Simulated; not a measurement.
## LaHg (Pm-3m): following an unstable mode

Wanted: the energy along a soft mode of LaHg (Pm-3m) and the structure at the end.

Main program and level: unnamed code; DFT PBEsol, scalar-relativistic, plane waves, PAW; PAW set soft_1.

**1. The starting structure**

The structure is cubic, space group Pm-3m (No. 221). The conventional cell has a = 3.836 Å, b = 3.836 Å, c = 3.836 Å, α = 90.00°, β = 90.00°, γ = 90.00°. Nearest to La lie 8 Hg at 3.32 Å. Nearest to Hg lie 8 La at 3.32 Å. Farther neighbours are not listed.

**2. Phonons on a q mesh**

The cell comes from relaxations at this level that are not shown. Stability and thermal properties need the whole zone. Linear response on a 4×4×4 q mesh gives force constants as far as a supercell of that size would.

input.yaml

```yaml
crystal:
  lattice:
    - [3.836386976, 0.0, 0.0]
    - [0.0, 3.836386976, 0.0]
    - [0.0, 0.0, 3.836386976]
  atoms:
    - { symbol: La, position: [0.5, 0.5, 0.5] }
    - { symbol: Hg, position: [0.0, 0.0, 0.0] }
kpoints:
  mp_grid: { grid: [12, 12, 12] }
hamiltonian:
  xc: pbesol
  pseudopotentials: { kind: paw, paw: { folder: soft_1 }, xc_functional: pbe }
scf:
  occupations: { method: methfessel_paxton, width: 0.2 }
output:
  eigenvalues: true
phonons:
  method: dfpt
  qmesh: [4, 4, 4]
  temperatures: { t_max: 1000, t_step: 50 }
  qpath:
    path:
      - [[0.0, 0.0, 0.0], [0.0, 0.5, 0.0], [0.5, 0.5, 0.0], [0.0, 0.0, 0.0], [0.5, 0.5, 0.5], [0.0, 0.5, 0.0]]
      - [[0.5, 0.5, 0.5], [0.5, 0.5, 0.0]]
    npoints: 10
```

Launch:

```
dft run input.yaml --threads 4 --pin off --max-ram 10240MiB --backend cpu --events-out ev --progress --plain --runs-dir out
```

Numbers of over 12 decimals in the logs are rounded to 6 here.

Log:

```text
Engine: dft, x86_64-unknown-linux-gnu
Pseudopotentials: kind: paw
Pseudopotential: La, paw, valence charge 11, recommended cutoff 420 eV (normal), soft_1/La.paw
Pseudopotential: Hg, paw, valence charge 20, recommended cutoff 420 eV (normal), soft_1/Hg.paw
Functional definition: PBEsol
  exchange = pbesol_x
  correlation = pbesol_c
Crystal: 2 atoms, lattice volume = 56.463 Å³
Basis set: ecut = 420 eV, 1141 PW (Γ), exchange–correlation on 54×54×54 points (8 copies of the dense FFT grid, shifted against one another)
Bands: 20, of which v1, the nominal top of the filled ones, is band 16 counted from 1 (15 counted from 0)
Symmetry: 48 space group operations
k-points: 84 of 1728
Non-local potential: La, projectors of the file, l = 0: 3, l = 1: 2, l = 2: 2, l = 3: 3
Non-local potential: Hg, projectors of the file, l = 0: 3, l = 1: 2, l = 2: 2, l = 3: 1
PAW form: soft (Blöchl's): semilocal exchange-correlation on the pseudo side does not see the compensation charge
PAW frozen core: La, regenerated for the run's functional, and the local potential with it (the file was generated under x = pbe(κ = 0.804, μ = 0.219515), c = pbe(β = 0.066725))
PAW frozen core: Hg, regenerated for the run's functional, and the local potential with it (the file was generated under x = pbe(κ = 0.804, μ = 0.219515), c = pbe(β = 0.066725))
PAW one-centre angular grid: La, 590 points (default); XC on 64 Gauss nodes
PAW one-centre angular grid: Hg, 590 points (default); XC on 64 Gauss nodes
Initial density: superposition of atomic densities (chi_scale 0.1, normalization cell, long waves kept (reshape's long-wave potential 0.00 eV rms))
Initial wavefunctions: pseudopotential atomic-orbital guess
Functional: x = pbesol(κ = 0.804, μ = 0.123457), c = pbesol(β = 0.046)
SCF iter   1: F=—  HF=-19835.868293 eV  |F-HF|=—  |Δ(HF+E_count)|=         —  Δρ=1.19e-1  dr2=1.61e1  ethr=3.10e-3  ⟨swp⟩=6.0  Hψ=23181  notcnv=0  defer=29
automatic band count: the SCF goes on with 24 bands, as 20 were too few: the levels above may hold too much charge
automatic band count: the SCF goes on with 32 bands, as 24 were too few: they end inside the smearing window of the response
preconditioner: auto → Kerker (q_TF=auto, 2.469 Å⁻¹)  [metal: Δε(μ)=0.004 eV  Ē_g=11.211 eV  σ=0.200 eV  W_gap=0.01  n_scr=18 (ndim 8)  ℏωp=22.6 eV  f_vac=0.000  D(μ)=3.97/eV (n_scr^D=32)]
SCF iter   2: F=—  HF=-19833.920518 eV  |F-HF|=—  |Δ(HF+E_count)|=    1.95e0  S|Δr|=    0.00e0  Δρ=6.65e-2  dr2=5.85e0  ethr=3.10e-3  ⟨swp⟩=2.0  Hψ=5035  notcnv=0  defer=320
SCF iter   3: F=—  HF=-19832.833740 eV  |F-HF|=—  |Δ(HF+E_count)|=    1.09e0  S|Δr|=    0.00e0  Δρ=3.38e-2  dr2=1.21e0  ethr=3.10e-3  ⟨swp⟩=2.3  Hψ=4972  notcnv=0  defer=324
SCF iter   4: F=—  HF=-19832.577719 eV  |F-HF|=—  |Δ(HF+E_count)|=   2.56e-1  S|Δr|=    0.00e0  Δρ=1.38e-2  dr2=1.18e-1  ethr=3.10e-3  ⟨swp⟩=2.3  Hψ=4179  notcnv=0  defer=329
SCF iter   5: F=—  HF=-19832.537606 eV  |F-HF|=—  |Δ(HF+E_count)|=   4.01e-2  S|Δr|=    0.00e0  Δρ=3.32e-3  dr2=7.82e-3  ethr=3.79e-4  ⟨swp⟩=2.0  Hψ=4271  notcnv=0  defer=386
SCF iter   6: F=—  HF=-19832.534658 eV  |F-HF|=—  |Δ(HF+E_count)|=   2.95e-3  S|Δr|=    0.00e0  Δρ=5.70e-4  dr2=2.37e-4  ethr=2.52e-5  ⟨swp⟩=2.0  Hψ=4008  notcnv=0  defer=386
SCF iter   7: F=—  HF=-19832.534615 eV  |F-HF|=—  |Δ(HF+E_count)|=   4.24e-5  S|Δr|=    0.00e0  Δρ=1.04e-4  dr2=7.28e-6  ethr=7.66e-7  ⟨swp⟩=2.0  Hψ=3068  notcnv=0  defer=386
SCF iter   8: F=—  HF=-19832.534599 eV  |F-HF|=—  |Δ(HF+E_count)|=   1.58e-5  S|Δr|=    0.00e0  Δρ=2.08e-5  dr2=2.69e-7  ethr=2.35e-8  ⟨swp⟩=2.0  Hψ=3351  notcnv=0  defer=386
SCF iter   9: F=—  HF=-19832.534601 eV  |F-HF|=—  |Δ(HF+E_count)|=   2.14e-6  S|Δr|=    0.00e0  Δρ=3.03e-6  dr2=4.10e-9  ethr=8.68e-10  ⟨swp⟩=2.0  Hψ=3344  notcnv=0  defer=387
SCF iter  10: F=—  HF=-19832.534601 eV  |F-HF|=—  |Δ(HF+E_count)|=  2.91e-10  S|Δr|=    0.00e0  Δρ=5.09e-7  dr2=1.29e-10  ethr=1.32e-11  ⟨swp⟩=2.0  Hψ=3409  notcnv=0  defer=387
SCF iter  11: F=—  HF=-19832.534601 eV  |F-HF|=—  |Δ(HF+E_count)|=  1.09e-11  S|Δr|=    0.00e0  Δρ=1.48e-7  dr2=1.35e-11  ethr=1.00e-12  ⟨swp⟩=13.1  Hψ=13807  notcnv=0
SCF iter  12: F=-19832.534601 eV  HF=-19832.534601 eV  |F-HF|=7.28e-12  |Δ(HF+E_count)|=  1.82e-11  S|Δr|=    0.00e0  Δρ=2.70e-8  dr2=3.55e-13  ethr=1.00e-12  ⟨swp⟩=5.0  Hψ=8019  notcnv=0
SCF 1 converged in 12 iterations: F = -19832.534601 eV  dr2 = 3.55e-13
  greatest PAW one-centre occupation: 1.000 electrons in one spin orbital (limit 2), on the Hg atom at site 1 (counted from 0), in its partial waves of l = 0
phonons: the bands overlap, so this run is a metal and interpolates without the dipole-dipole term. If the crystal is really an insulator or semiconductor, its LO-TO splitting is missing
NSCF: frozen V_eff on 84 k-points
NSCF: frozen V_eff on 196 k-points
DFPT response loops at q = (0, 0, 0) (fractional): preconditioner auto → Kerker (q_TF=auto, 2.469 Å⁻¹) (partly filled bands, converged f_vac=0.000); β = 1.00, the filter's whole step (`scf.mixing.beta` (0.50) is not read by the response loops under this deck's `scf.mixing.preconditioner`; to damp them name `kerker` or `kerker_dos`, under which they read `scf.mixing.beta`, and type it under 1.00, their step now; both keys bind the ground state too); Broyden in place of MSR1
NSCF: frozen V_eff on 1176 k-points
DFPT response loops at q = (0, 0, 0.25) (fractional): mixed as the last ones told, above
NSCF: frozen V_eff on 686 k-points
DFPT response loops at q = (0, 0, -0.5) (fractional): mixed as the last ones told, above
NSCF: frozen V_eff on 2016 k-points
DFPT response loops at q = (0, 0.25, 0.25) (fractional): mixed as the last ones told, above
NSCF: frozen V_eff on 1176 k-points
DFPT response loops at q = (0, 0.25, -0.5) (fractional): mixed as the last ones told, above
NSCF: frozen V_eff on 686 k-points
DFPT response loops at q = (0, -0.5, -0.5) (fractional): mixed as the last ones told, above
NSCF: frozen V_eff on 1872 k-points
DFPT response loops at q = (0.25, 0.25, 0.25) (fractional): mixed as the last ones told, above
NSCF: frozen V_eff on 2016 k-points
DFPT response loops at q = (0.25, 0.25, -0.5) (fractional): mixed as the last ones told, above
NSCF: frozen V_eff on 1176 k-points
DFPT response loops at q = (0.25, -0.5, -0.5) (fractional): mixed as the last ones told, above
NSCF: frozen V_eff on 392 k-points
DFPT response loops at q = (-0.5, -0.5, -0.5) (fractional): mixed as the last ones told, above
SCF converged after 12 iterations
Stability not checked: this state was not tested for a lower state beside it, because cold or Methfessel-Paxton smearing, or corrected tetrahedra, fill the levels in a way that the test cannot read (fill_not_monotonic; see scf.lower_state_search)
Free energy (F): -19832.534601 eV
Harris-Foulkes:  -19832.534601 eV  (|F-HF|=7.28e-12)
Internal energy: -19832.528291 eV  (E = F + TS)
E sigma→0 (E₀):  -19832.533024 eV
Entropy (-TS):   -0.006310 eV (-3.155 meV/atom)
Fermi energy:    13.762991 eV
--- Per-component energies (eV) ---
  E_band       = -438.882371
  E_kinetic    = 761.579628
  E_local      = -3230.105143  (includes V_loc(G=0)·N_el)
  E_nonlocal   = 173.618170
  E_hartree    = 1390.991364
  E_xc         = -351.809661
  E_vxc        = -395.095292  (∫ρ·V_xc dr)
  E_paw        = -15140.869894  (= ΣΔE_a)
  E_vpaw       = -530.862915  (= ΣTr[D̂ρ^β])
  E_aug_tail   = 0.000432  (compensation charges beyond the density's cutoff)
  E_ewald      = -3436.430934
  E_core_change = 0.497746  (= ΣΔE_core)
  E_smearing   = -0.006310  (= −TS)
  E_closure    = 0.000000  (closes the sum)
  Σ components = -19832.534601   (vs F -19832.534601, Δ=0.00e0)
--- Band table (eV; the first three rows and the last of 84) ---
  k-point 0: bands = [... 12 lower, 6.5821, 6.6536, 13.7042, 13.7042, 15.2186, 15.2186, 15.2186, 15.3256, ... 12 higher]
  k-point 1: bands = [... 12 lower, 6.5847, 6.7654, 13.6945, 13.7403, 15.1538, 15.2092, 15.2092, 15.3208, ... 12 higher]
  k-point 2: bands = [... 12 lower, 6.5917, 7.0866, 13.6676, 13.7099, 15.0056, 15.1707, 15.1707, 15.3077, ... 12 higher]
  k-point 83: bands = [... 12 lower, 6.9392, 10.9572, 11.5490, 11.5490, 11.5490, 15.3600, 15.3600, 15.3600, ... 12 higher]
--- Phonons (Γ-DFPT): 2 representative perturbations + reference (Σ response iterations 6) ---
  ASR residual: 4.692e-5 → 0.000e0 eV/Å²; symmetrization residual: 2.475e-5 eV/Å²
  ASR residual per site (eV/Å²): 2.90e-5 4.69e-5
  Γ frequencies (cm⁻¹): 0.00 0.00 0.00 80.63 80.63 80.63
--- Phonons (arbitrary-q DFPT): 10 irreducible q on the 4×4×4 mesh ---
  q = [0.0000, 0.0000, 0.0000] (star 1, of the zone-centre solve; hermiticity 2.52e-5, symmetrization 3.49e-11): -0.00 0.00 0.00 80.63 80.63 80.63
  q = [0.0000, 0.0000, 0.2500] (star 6, 4 solved perturbations in 1848 linear systems a pass and spin channel, the states on 588 of 1728 k-point pairs; hermiticity 1.75e-5, symmetrization 6.34e-12): 33.17 33.17 47.77 77.53 77.53 85.74
  q = [0.0000, 0.0000, -0.5000] (star 3, 4 solved perturbations in 1078 linear systems a pass and spin channel, the states on 343 of 1728 k-point pairs; hermiticity 1.32e-13, symmetrization 4.57e-12): 53.75 53.75 64.54 71.79 71.79 89.78
  q = [0.0000, 0.2500, 0.2500] (star 12, 4 solved perturbations in 3108 linear systems a pass and spin channel, the states on 1008 of 1728 k-point pairs; hermiticity 1.64e-5, symmetrization 4.25e-13): 14.88 40.91 56.24 71.69 85.67 88.97
  q = [0.0000, 0.2500, -0.5000] (star 12, 6 solved perturbations on 588 of 1728 k-point pairs; hermiticity 1.71e-5, symmetrization 1.69e-13): 29.42 37.25 54.49 63.43 94.24 100.02
  q = [0.0000, -0.5000, -0.5000] (star 3, 4 solved perturbations in 1078 linear systems a pass and spin channel, the states on 343 of 1728 k-point pairs; hermiticity 2.02e-5, symmetrization 9.59e-13): -25.08 -25.08 51.56 57.60 103.54 103.54
  q = [0.2500, 0.2500, 0.2500] (star 8, 2 solved perturbations on 936 of 1728 k-point pairs; hermiticity 1.05e-5, symmetrization 6.71e-12): 38.88 38.88 43.53 88.24 88.24 88.35
  q = [0.2500, 0.2500, -0.5000] (star 12, 4 solved perturbations in 3108 linear systems a pass and spin channel, the states on 1008 of 1728 k-point pairs; hermiticity 1.25e-5, symmetrization 1.55e-12): 19.25 40.89 53.61 85.56 90.79 101.98
  q = [0.2500, -0.5000, -0.5000] (star 6, 4 solved perturbations in 1848 linear systems a pass and spin channel, the states on 588 of 1728 k-point pairs; hermiticity 1.47e-5, symmetrization 1.68e-13): 34.71 34.71 56.81 75.41 106.73 106.73
  q = [-0.5000, -0.5000, -0.5000] (star 1, 2 solved perturbations on 196 of 1728 k-point pairs; hermiticity 2.02e-13, symmetrization 1.18e-11): 57.02 57.02 57.02 107.75 107.75 107.75
  sum rule: each row above includes the acoustic sum rule's correction from the zone centre's row sums; it moved no ω² by more than (0.25 cm⁻¹)²
  mesh force constants: q→R imaginary residual 3.57e-18; ASR residual 4.692e-5 → 0.000e0 eV/Å²; symmetrization residual 8.882e-16 eV/Å²
  interpolated dispersion: 62 rows × 6 modes
  density of states and harmonic sums: on the 16×16×16 q-mesh, interpolated from the force constants of a 4×4×4 supercell (no non-analytic term)
  largest difference from the sums on the solved wave vectors: F 2.10e-2 eV, S 2.48e-5 and C_V 4.06e-6 eV/K
  zero-point energy: 0.023368 eV/cell   skipped modes (ω ≤ 0): 26, of them read as no rigid motion or as one in doubt: 23 (9.521e-2 modes/cell left out, lowest -25.08 cm⁻¹)   left out of the sums: 1.60e-2 of the cell's modes: C_V's classical limit lies that fraction below 3 k_B per atom; for a crystal, a wire or a layer, F and S can be off by more, and a phonons.interpolated_qmesh denser along its periods is the remedy for the sampling
```

Run time: 5.7 min. Hardware: 4 threads of AMD EPYC 9R14 (Zen 4), shared host; peak memory 3.6 GiB.

The column dr2 measures how far the density is from self-consistency, as an energy; F and HF (Harris–Foulkes) agree once it is small.

Numbers from this step:

| Quantity | Value |
| --- | --- |
| volume per atom | 28.23 Å³ |
| gap on the k-mesh | 0 eV |
| sum-rule residual before enforcement | 4.69e-5 eV/Å² |
| lowest frequency on the path | -25.08 cm⁻¹ |
| point group | m-3m |
| highest frequency on the path or at a solved wavevector | 107.8 cm⁻¹ |
| highest optical mode at the zone centre (no LO-TO term) | 80.63 cm⁻¹ |
| lowest optical zone-centre mode | 80.63 cm⁻¹ |
| lowest mode on the q mesh (acoustic modes at Γ apart) | -25.08 cm⁻¹ |

Frequencies (cm⁻¹) solved at each irreducible wavevector; negative means imaginary. Frequencies by wavevector, by row:

```csv
q in reciprocal lattice units,star,mode 1,mode 2,mode 3,mode 4,mode 5,mode 6
0 0 0,1,0,0,0,80.6,80.6,80.6
0 0 0.25,6,33.2,33.2,47.8,77.5,77.5,85.7
0 0 -0.5,3,53.8,53.8,64.5,71.8,71.8,89.8
0 0.25 0.25,12,14.9,40.9,56.2,71.7,85.7,89
0 0.25 -0.5,12,29.4,37.2,54.5,63.4,94.2,100
0 -0.5 -0.5,3,-25.1,-25.1,51.6,57.6,103.5,103.5
0.25 0.25 0.25,8,38.9,38.9,43.5,88.2,88.2,88.3
0.25 0.25 -0.5,12,19.2,40.9,53.6,85.6,90.8,102
0.25 -0.5 -0.5,6,34.7,34.7,56.8,75.4,106.7,106.7
-0.5 -0.5 -0.5,1,57,57,57,107.8,107.8,107.8
```

Interpolated from a 4×4×4 q mesh. Phonon branches along the path, in cm⁻¹:

```csv
point,branch 1,branch 2,branch 3,branch 4,branch 5,branch 6
Γ,0,0,0,81,81,81
halfway,33,33,48,78,78,86
X,54,54,64,72,72,90
halfway,29,37,54,63,94,100
M,-25,-25,52,58,104,104
halfway,15,41,56,72,86,89
Γ,0,0,0,81,81,81
halfway,39,39,44,88,88,88
R,57,57,57,108,108,108
halfway,19,41,54,86,91,102
X,54,54,64,72,72,90
jump to R,57,57,57,108,108,108
halfway,35,35,57,75,107,107
M,-25,-25,52,58,104,104
```

The phonon branches as a text plot (rows in cm⁻¹):

```
    105 |            ****                   ********      *******
     99 |          ****  **                **    ** ***
     94 |         *        **            **       **   **  *
     88 |   ****** *         *          *          ***   *
     83 |***      *           **********            ****    *
     77 | *****  *            ***   ***               ***    *
     72 |      ***           *                          **
     66 |      ** **      ***                            *
     61 |     *  *  *** **                                    **
     55 |    * ******* *     **      ***    *********************
     50 |   *     *   *******  *           *     *     *   *    *
     44 |     *    *       **           *** *     ** ***    *
     39 |    *     *      *  *      *   *         * *
     33 |  **                 * *      * ***          *      *
     28 |           *          *                   *
     22 | **                       * **             **
     16 |           **   *   *****  *
     11 |**                **   ** *                          *
      5 |*                       *
      0 |                         *
     -6 |
    -11 |            **   *
    -17 |               **                                     *
    -22 |             ***                                       *
         Γ      X      M          Γ            R        X|R     M
```

Symmetry leaves 10 wavevectors to solve. The lowest mode among them, the acoustic zeros apart, lies at q = (0, -0.5, -0.5) and is imaginary, 25.1i cm⁻¹, so the energy falls along it.

**3. The mode frozen in, largest atomic shift 0 Å**

The mode followed lies at q = (0, -0.5, -0.5) with frequency 25.1i cm⁻¹ and is 2-fold degenerate, the softest among the wavevectors solved. At small amplitude the distorted cell has space group no. 10 by a symmetry search on the positions. The undistorted cell that holds it gives the zero of energy on the same k mesh.

System of this step: LaHg. The structure is cubic, space group Pm-3m (No. 221). The conventional cell has a = 3.836 Å, b = 3.836 Å, c = 3.836 Å, α = 90.00°, β = 90.00°, γ = 90.00°. Nearest to La lie 8 Hg at 3.32 Å. Nearest to Hg lie 8 La at 3.32 Å. Farther neighbours are not listed.

input.yaml, the sections that differ from step 2:

```yaml
crystal:
  lattice:
    - [-3.836386976, 0.0, 0.0]
    - [0.0, -3.836386976, -3.836386976]
    - [0.0, -3.836386976, 3.836386976]
  atoms:
    - { symbol: La, position: [0.5, 0.0, 0.5] }
    - { symbol: La, position: [0.5, 0.5, 0.0] }
    - { symbol: Hg, position: [0.0, 0.5, 0.5] }
    - { symbol: Hg, position: [0.0, 0.0, 0.0] }
kpoints:
  mp_grid: { grid: [12, 8, 8] }
output:
  forces: true
  stress: true
  eigenvalues: true
# hamiltonian, scf: as in step 2
# phonons: removed
```

Log:

```text
[...]
Crystal: 4 atoms, lattice volume = 112.927 Å³
Basis set: ecut = 420 eV, 2233 PW (Γ), exchange–correlation on 54×80×80 points (8 copies of the dense FFT grid, shifted against one another)
Bands: 38, of which v1, the nominal top of the filled ones, is band 31 counted from 1 (30 counted from 0)
Symmetry: 32 space group operations
[...]
k-points: 105 of 768
[...]
k-point 0: bands = [... 27 lower, 8.9085, 13.7028, 13.7037, 13.9907, 13.9907, 14.3503, 15.2062, 15.2158, ... 10 higher]
  k-point 1: bands = [... 27 lower, 8.9137, 13.5101, 13.7064, 13.7391, 14.0224, 14.6697, 15.1264, 15.1942, ... 10 higher]
  k-point 2: bands = [... 27 lower, 8.8855, 12.9575, 13.6942, 13.8402, 14.0974, 14.7952, 14.8111, 15.1581, ... 10 higher]
  k-point 104: bands = [... 27 lower, 8.9085, 13.9907, 13.9907, 13.9937, 13.9937, 14.3526, 14.3526, 15.2061, ... 10 higher]
[key lines of the parts left out:]
SCF converged after 9 iterations
Free energy (F): -39665.067660 eV
Fermi energy:    13.757263 eV
P = ⅓ Tr σ = 0.0012 GPa (0.012 kbar)
```

Wall time 5 s (4 threads); peak memory 0.76 GiB; 19 s of CPU time.

Numbers from this step:

* pressure: 0.001195 GPa
* energy from the undistorted cell: 0 meV/atom

The run ends at a pressure of 0.00 GPa.

**4. The mode frozen in, largest atomic shift 0.22 Å**

The atoms are moved along the unstable eigenvector, the largest shift by 0.22 Å, with the cell fixed.

input.yaml, the sections that differ from step 3:

```yaml
crystal:
  lattice:
    - [-3.836386976, 0.0, 0.0]
    - [0.0, -3.836386976, -3.836386976]
    - [0.0, -3.836386976, 3.836386976]
  atoms:
    - { symbol: La, position: [0.5, 0.0244989119, 0.5166529778] }
    - { symbol: La, position: [0.5, 0.4755010881, -0.0166529778] }
    - { symbol: Hg, position: [0.0, 0.5335354367, 0.4772045026] }
    - { symbol: Hg, position: [0.0, -0.0335354367, 0.0227954974] }
# kpoints, hamiltonian, scf, output: as in step 3
```

Log:

```text
[...]
Crystal: 4 atoms, lattice volume = 112.927 Å³
Basis set: ecut = 420 eV, 2233 PW (Γ), exchange–correlation on 54×80×80 points (8 copies of the dense FFT grid, shifted against one another)
Bands: 38, of which v1, the nominal top of the filled ones, is band 31 counted from 1 (30 counted from 0)
Symmetry: 4 space group operations
[...]
k-points: 238 of 768
[...]
k-point 0: bands = [... 27 lower, 9.0010, 13.3455, 13.6216, 14.0098, 14.2582, 14.3043, 15.1915, 15.1962, ... 10 higher]
  k-point 1: bands = [... 27 lower, 9.0067, 13.2306, 13.6407, 13.7711, 14.1763, 14.6447, 15.1101, 15.1798, ... 10 higher]
  k-point 2: bands = [... 27 lower, 8.9725, 12.8618, 13.6613, 13.7619, 14.2300, 14.6536, 14.8668, 15.1349, ... 10 higher]
  k-point 237: bands = [... 27 lower, 8.9898, 13.4526, 13.8991, 13.9404, 14.0037, 14.3815, 14.7686, 15.2037, ... 10 higher]
[key lines of the parts left out:]
SCF converged after 10 iterations
Free energy (F): -39665.079754 eV
Fermi energy:    13.737400 eV
P = ⅓ Tr σ = -0.6216 GPa (-6.216 kbar)
```

The job ended after 12 s (4 threads; peak memory 1.1 GiB; 45 s of CPU time).

This step gave:

```
pressure                         : -0.6216 GPa
energy from the undistorted cell : -2.969 meV/atom
```

The energy, extrapolated to zero smearing, is -2.97 meV/atom against the undistorted cell.

The run ends at a pressure of -0.62 GPa, with forces up to 0.0074 eV/Å.

(Part 1 of 2 ends here.)

[Logs are printed without paths, hosts, clocks, repeated set-up lines and the standing remarks that a program may print on its own settings, such as how far it seeks lower states.]

[Hosts, paths, dates, database ids (printed as entryN), source tags and the programs' standing remarks are cut or masked in the printed files.]
